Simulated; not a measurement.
# Angle-resolved view of the (001) face of CaGa2 (slab Ca3Ga4), part 2 of 2

Aim: the bands that angle-resolved photoemission would see on the (001) face of CaGa2 (slab Ca3Ga4), and the vacuum level.

DFT, PBEsol, plane-wave PAW, default files, scalar-relativistic.

So far, work function, upper face (eV): step 3 (relaxation) 2.85; step 4 (layer-resolved bands, DOS and potential) 2.85.

## Step 5: Before relaxation

The unrelaxed cell shows how much of the result comes from relaxation.

Contents of input.yaml:

```yaml
crystal:
  lattice:
    - [4.2388581123, 0.0, 0.0]
    - [-2.1194290561, 3.6709588083, 0.0]
    - [0.0, 0.0, 21.83281818]
  atoms:
    - { symbol: Ca, position: [0.0, 0.0, 0.702283052] }
    - { symbol: Ga, position: [0.333333333, 0.666666667, 0.601141526] }
    - { symbol: Ga, position: [0.666666667, 0.333333333, 0.601141526] }
    - { symbol: Ca, position: [0.0, 0.0, 0.5] }
    - { symbol: Ga, position: [0.333333333, 0.666666667, 0.398858474] }
    - { symbol: Ga, position: [0.666666667, 0.333333333, 0.398858474] }
    - { symbol: Ca, position: [0.0, 0.0, 0.297716948] }
kpoints:
  mp_grid: { grid: [12, 12, 1] }
scf:
  occupations: { method: fermi_dirac, width: 0.05 }
  n_extra_bands: 11
hamiltonian:
  xc: pbesol
  pseudopotentials: { kind: paw }
output:
  forces: true
  write_potential: true
  volumetric_format: []
  efg: { contact_densities: true }
  dos:
    projected: true
    de: 0.05
    e_range: [-30, 12]
    method: { smearing: { sigma: 0.15, scheme: gaussian } }
  eigenstates:
    kpoints:
      - [0.33333333, 0.33333333, 0.0]
      - [0.31666667, 0.31666667, 0.0]
      - [0.3, 0.3, 0.0]
      - [0.28333333, 0.28333333, 0.0]
      - [0.26666667, 0.26666667, 0.0]
      - [0.25, 0.25, 0.0]
      # [... 40 more points ...]
      - [0.36666667, 0.26666667, 0.0]
      - [0.35, 0.3, 0.0]
    e_range: [-8.0, 4.0]
    unfold:
      supercell_matrix: [[1, 0, 0], [0, 1, 0], [0, 0, 1]]
      layers:
        axis: 3
        edges: [0.114507, 0.424144, 0.424244, 0.575756, 0.575856, 0.885493]
```

On the command line:

```console
$ dft run input.yaml --threads 4 --pin off --max-ram 8192MiB --backend cpu --events-out ev --progress --plain --runs-dir out
```

It took 14 s on 4 threads of Arm Neoverse V2, shared host; peak memory 1 GiB.

Numbers from this step:

```
free energy                                    : -20356.1711 eV
energy at zero smearing                        : -20356.1520 eV
smearing term TS                               : 0.03817 eV
Fermi energy                                   : 2.623 eV
share of occupied states in no projected shell : 0.0106 of the occupied states in the window
DOS at the Fermi level                         : 4.693 states/eV/cell
work function, upper face                      : 3.156 eV
work function, lower face                      : 3.156 eV
```

A(k,E), total over k along the path and E. Zero: Fermi level.

Ten even steps from '0' (0.0 eV⁻¹) to '9' (8.7 eV⁻¹), each cell a mean:
```
223454445799899754422211135422
333223345435553431112112221233
542102233222222234200123335555
012442200011321112454443331100
112243211124543111235432211110
322101212445354542222212211133
332000014331113234310133333333
111110131221112200134543222211
001112310200000210012233410000
000133212100000021101100021000
000232123211001132011000002100
122100240001110003200000000221
221000211110001111200000000012
000002100011111000120000000000
000011000000000000011000000000
000120000000000000002100000000
002200000000000000000210000000
022000000000000000000022233210
620000000000000000000001111136
231000000000000000000000001232
003100000000000000000023333100
000220000000000000001320000000
```
Columns: k along the path (Å⁻¹) from 0 to 2.34; rows upwards: E (eV) from -7.7 to 2.24.

Peaks of A(k,E) at the labelled points: for each region the eleven nearest the zero at most, each over 6 % of that point's highest, and the highest may be left out; weight and spread sum the levels within three half widths or 0.3 eV, so near peaks share levels. Peaks of the spectral function, the first 40 of 78 rows:

```csv
point,weight on,E (eV),A (1/eV),weight near the peak,rms spread of levels (eV)
K,total,-6.26,10.09,4,0.051
K,total,-3.48,3.41,1,0
K,total,-3.1,3.423,1,0
K,total,-0.82,6.558,2,0
K,total,-0.14,6.555,2,0
K,total,1.22,7.773,4,0.103
K,total,1.4,7.763,4,0.103
K,total,2.14,4.069,2,0.112
K,top,-6.26,3.812,1.512,0.051
K,top,-3.48,1.282,0.374,0
K,top,-3.1,1.396,0.411,0
K,top,-0.82,1.81,0.546,0
K,top,-0.14,2.292,0.7,0
K,top,1.22,3.587,1.843,0.103
K,top,1.4,3.555,1.843,0.103
K,top,2.14,1.765,0.905,0.112
K,middle,-6.28,2.466,0.972,0.051
K,middle,-3.48,0.844,0.252,0
K,middle,-3.1,0.628,0.178,0
K,middle,-0.82,2.937,0.908,0
K,middle,-0.14,1.967,0.599,0
K,middle,1.22,0.591,0.309,0.103
K,middle,1.4,0.644,0.309,0.103
K,middle,2.14,0.52,0.18,0.089
Γ,total,-3.76,3.225,1,0
Γ,total,-2.78,3.254,1,0
Γ,total,-1,3.369,1,0
Γ,total,-0.16,4.366,3,0.12
Γ,total,0.08,7.366,3,0.12
Γ,total,0.46,7.139,2,0
Γ,total,0.94,3.937,1,0
Γ,total,1.42,4.5,2,0.127
Γ,total,1.72,7.122,4,0.13
Γ,total,1.96,8.369,4,0.13
Γ,top,-3.76,0.936,0.288,0
Γ,top,-2.78,1.282,0.395,0
Γ,top,-1,1.368,0.407,0
Γ,top,-0.16,1.774,1.118,0.123
Γ,top,0.08,2.633,1.118,0.123
Γ,top,0.46,3.033,0.863,0
```

The DOS has structure finer than the step of the table below, so its rows give means over 1 eV, whole bins alone (the curve runs from -25.2 to 1.93 eV). Peaks (eV: height): total -23.2: 39.2, -22.1: 21.3, -14.5: 60.3; Ga 4p -2.6: 2.45, -1.7: 3.58, -1.3: 3.59, -0.8: 3.11; Ga 4s -7.8: 1.12, -7.3: 1.66, -5.8: 0.958, -4.5: 0.560; Ca 3d* 0.9: 4.97; Ca 4s -2.2: 0.417, 0.2: 1.51.

* holds the states left over by the projection beside any projected weight of its own. The DOS by E, zero at the Fermi level; means over each step; 7 of 8 lines; values in states/eV/cell:

```csv
E (eV),total,Ga 4p,Ga 4s,Ca 3d*,Ca 4s,Ca 4p,Ga 3d
-24,0.0308,1.8e-4,1.8e-5,0,1.4e-5,0,0
-23,12.0,0.0623,0.00498,0,0.00591,0,9.7e-4
-22,6.00,0.0632,0.00519,0,0.00201,0,0.00128
-21,0,0,0,0,0,0,0
-20,0,0,0,0,0,0,0
-19,0,0,0,0,0,0,0
-18,0,0,0,0,0,0,0
-17,0,0,0,0,0,0,0
-16,0,0,0,0,0,0,0
-15,24.1,0.0514,0.0411,0,0.00514,0.00209,24.0
-14,15.9,0.0279,0.0185,0,0.00138,9.7e-4,15.8
-13,0,0,0,0,0,0,0
-12,0,0,0,0,0,0,0
-11,0,0,0,0,0,0,0
-10,0.00225,4.9e-5,0.00163,0,5.4e-4,6.8e-6,0
-9,0.932,0.117,0.672,0.00256,0.125,0.00651,0.00830
-8,1.54,0.419,1.00,0.00591,0.0845,0.0134,0.0128
-7,1.47,0.488,0.931,0.00817,0.0166,0.0111,0.0140
-6,0.957,0.466,0.457,0.00696,0.0182,0.00565,0.00460
-5,1.21,0.620,0.551,0.0115,0.0139,0.00643,0.00639
-4,0.946,0.535,0.346,0.0140,0.0426,0.00295,0.00523
-3,2.09,1.54,0.255,0.0400,0.231,0.0133,0.00640
-2,3.19,2.51,0.218,0.109,0.323,0.0241,0.0105
-1,3.74,2.86,0.121,0.292,0.431,0.0217,0.0132
0,4.36,2.00,0.0846,1.05,1.20,0.0109,0.0101
1,5.09,0.998,0.245,3.40,0.439,0.00298,0.00654
```

The planar mean, electrostatic potential oscillates, so the rows of the table below give means over windows of 2.33 Å about each position, cut where the curve ends. Its maxima inside the range that stand out by 2 % of the span (Å: eV): 7.6: -0.216, 9.9: -0.129, 11.9: -0.129, 14.3: -0.216. Its minima: 6.4: -7.63, 8.7: -7.87, 10.9: -6.94, 13.1: -7.87, 15.4: -7.63.

From the Fermi level. The planar mean, electrostatic potential by z; means over each step:

```csv
z (Å),"planar mean, electrostatic potential (eV)"
1.17,3.15
3.50,2.88
5.83,-2.86
8.16,-4.32
10.48,-3.40
12.82,-4.31
15.14,-3.72
17.48,2.10
19.80,3.14
```

The two runs compared:

```csv
quantity,this run,base run,difference
"work function, upper face (eV)",3.1556,2.8518,0.304
"work function, lower face (eV)",3.1556,2.8518,0.304
DOS at the Fermi level (states/eV/cell),4.6928,4.8546,-0.162
```

The two runs differ clearly in the work function, upper face: 3.16 eV against 2.85 eV.

## Step 6: Outcome

| Item | Value |
| --- | --- |
| work function | 2.85 eV |
| states held at the top | 0.92 eV at M (48 % on each face) |

In words: The Fermi level of the (001) face of CaGa2 (slab Ca3Ga4) lies 2.85 eV below the vacuum. 1 level of weight over 0.3 between −3.0 and 2.3 eV at the labelled points keeps to the outer layers (over 36 % in the top region, under 6 % in the middle), as surface states do (in so thin a slab a quantum-well level with a node in the middle can look the same); it lies at 0.92 eV (M), an empty state that only inverse or two-photon photoemission would see. At 21.2 eV the valence spectrum has its highest listed peak within 10.8 eV at 0.5 eV (Ca 3d*). At 1486.7 eV the valence spectrum has its highest listed peaks within 13 eV at 1.9 eV (Ga 4p), 5.8 eV (Ga 4s) and 7.7 eV (Ga 4s), and the deeper Ga 3d line at 14.8 eV is higher still (without the spin–orbit splitting that a measurement shows). The shell named is the one with most of the intensity, cross sections included, not always the one with most states there. In the main run, from 1486.7 eV towards hard X-rays the Ga 4s share grows by 24 points, as its cross section falls more slowly with photon energy than those of the shells it gains on. With the starting positions, the work function moves from 2.85 to 3.16 eV. The structure comes from a computed Materials Project entry, not from a measurement. Semilocal functionals put filled localised shells such as Ga 3d too near the top of the filled states. Small or evenly spaced maxima in the DOS and spectra can be ripples of the k-mesh or the slab's few quantum-well levels. The slab's own atoms span 8.0 Å, so bulk bands appear as a few quantum-well levels, and states of the two faces can mix.

[Logs are printed without paths, hosts, clocks, repeated set-up lines and the standing remarks that a program may print on its own settings, such as how far it seeks lower states.]

[Hosts, paths, dates, database ids (printed as entryN), source tags and the programs' standing remarks are cut or masked in the printed files.]

[Maps of the electrostatic potential energy from the program leave out the sawtooth potential of an applied field or a dipole correction, so their vacuum need not be flat; work functions include it.]
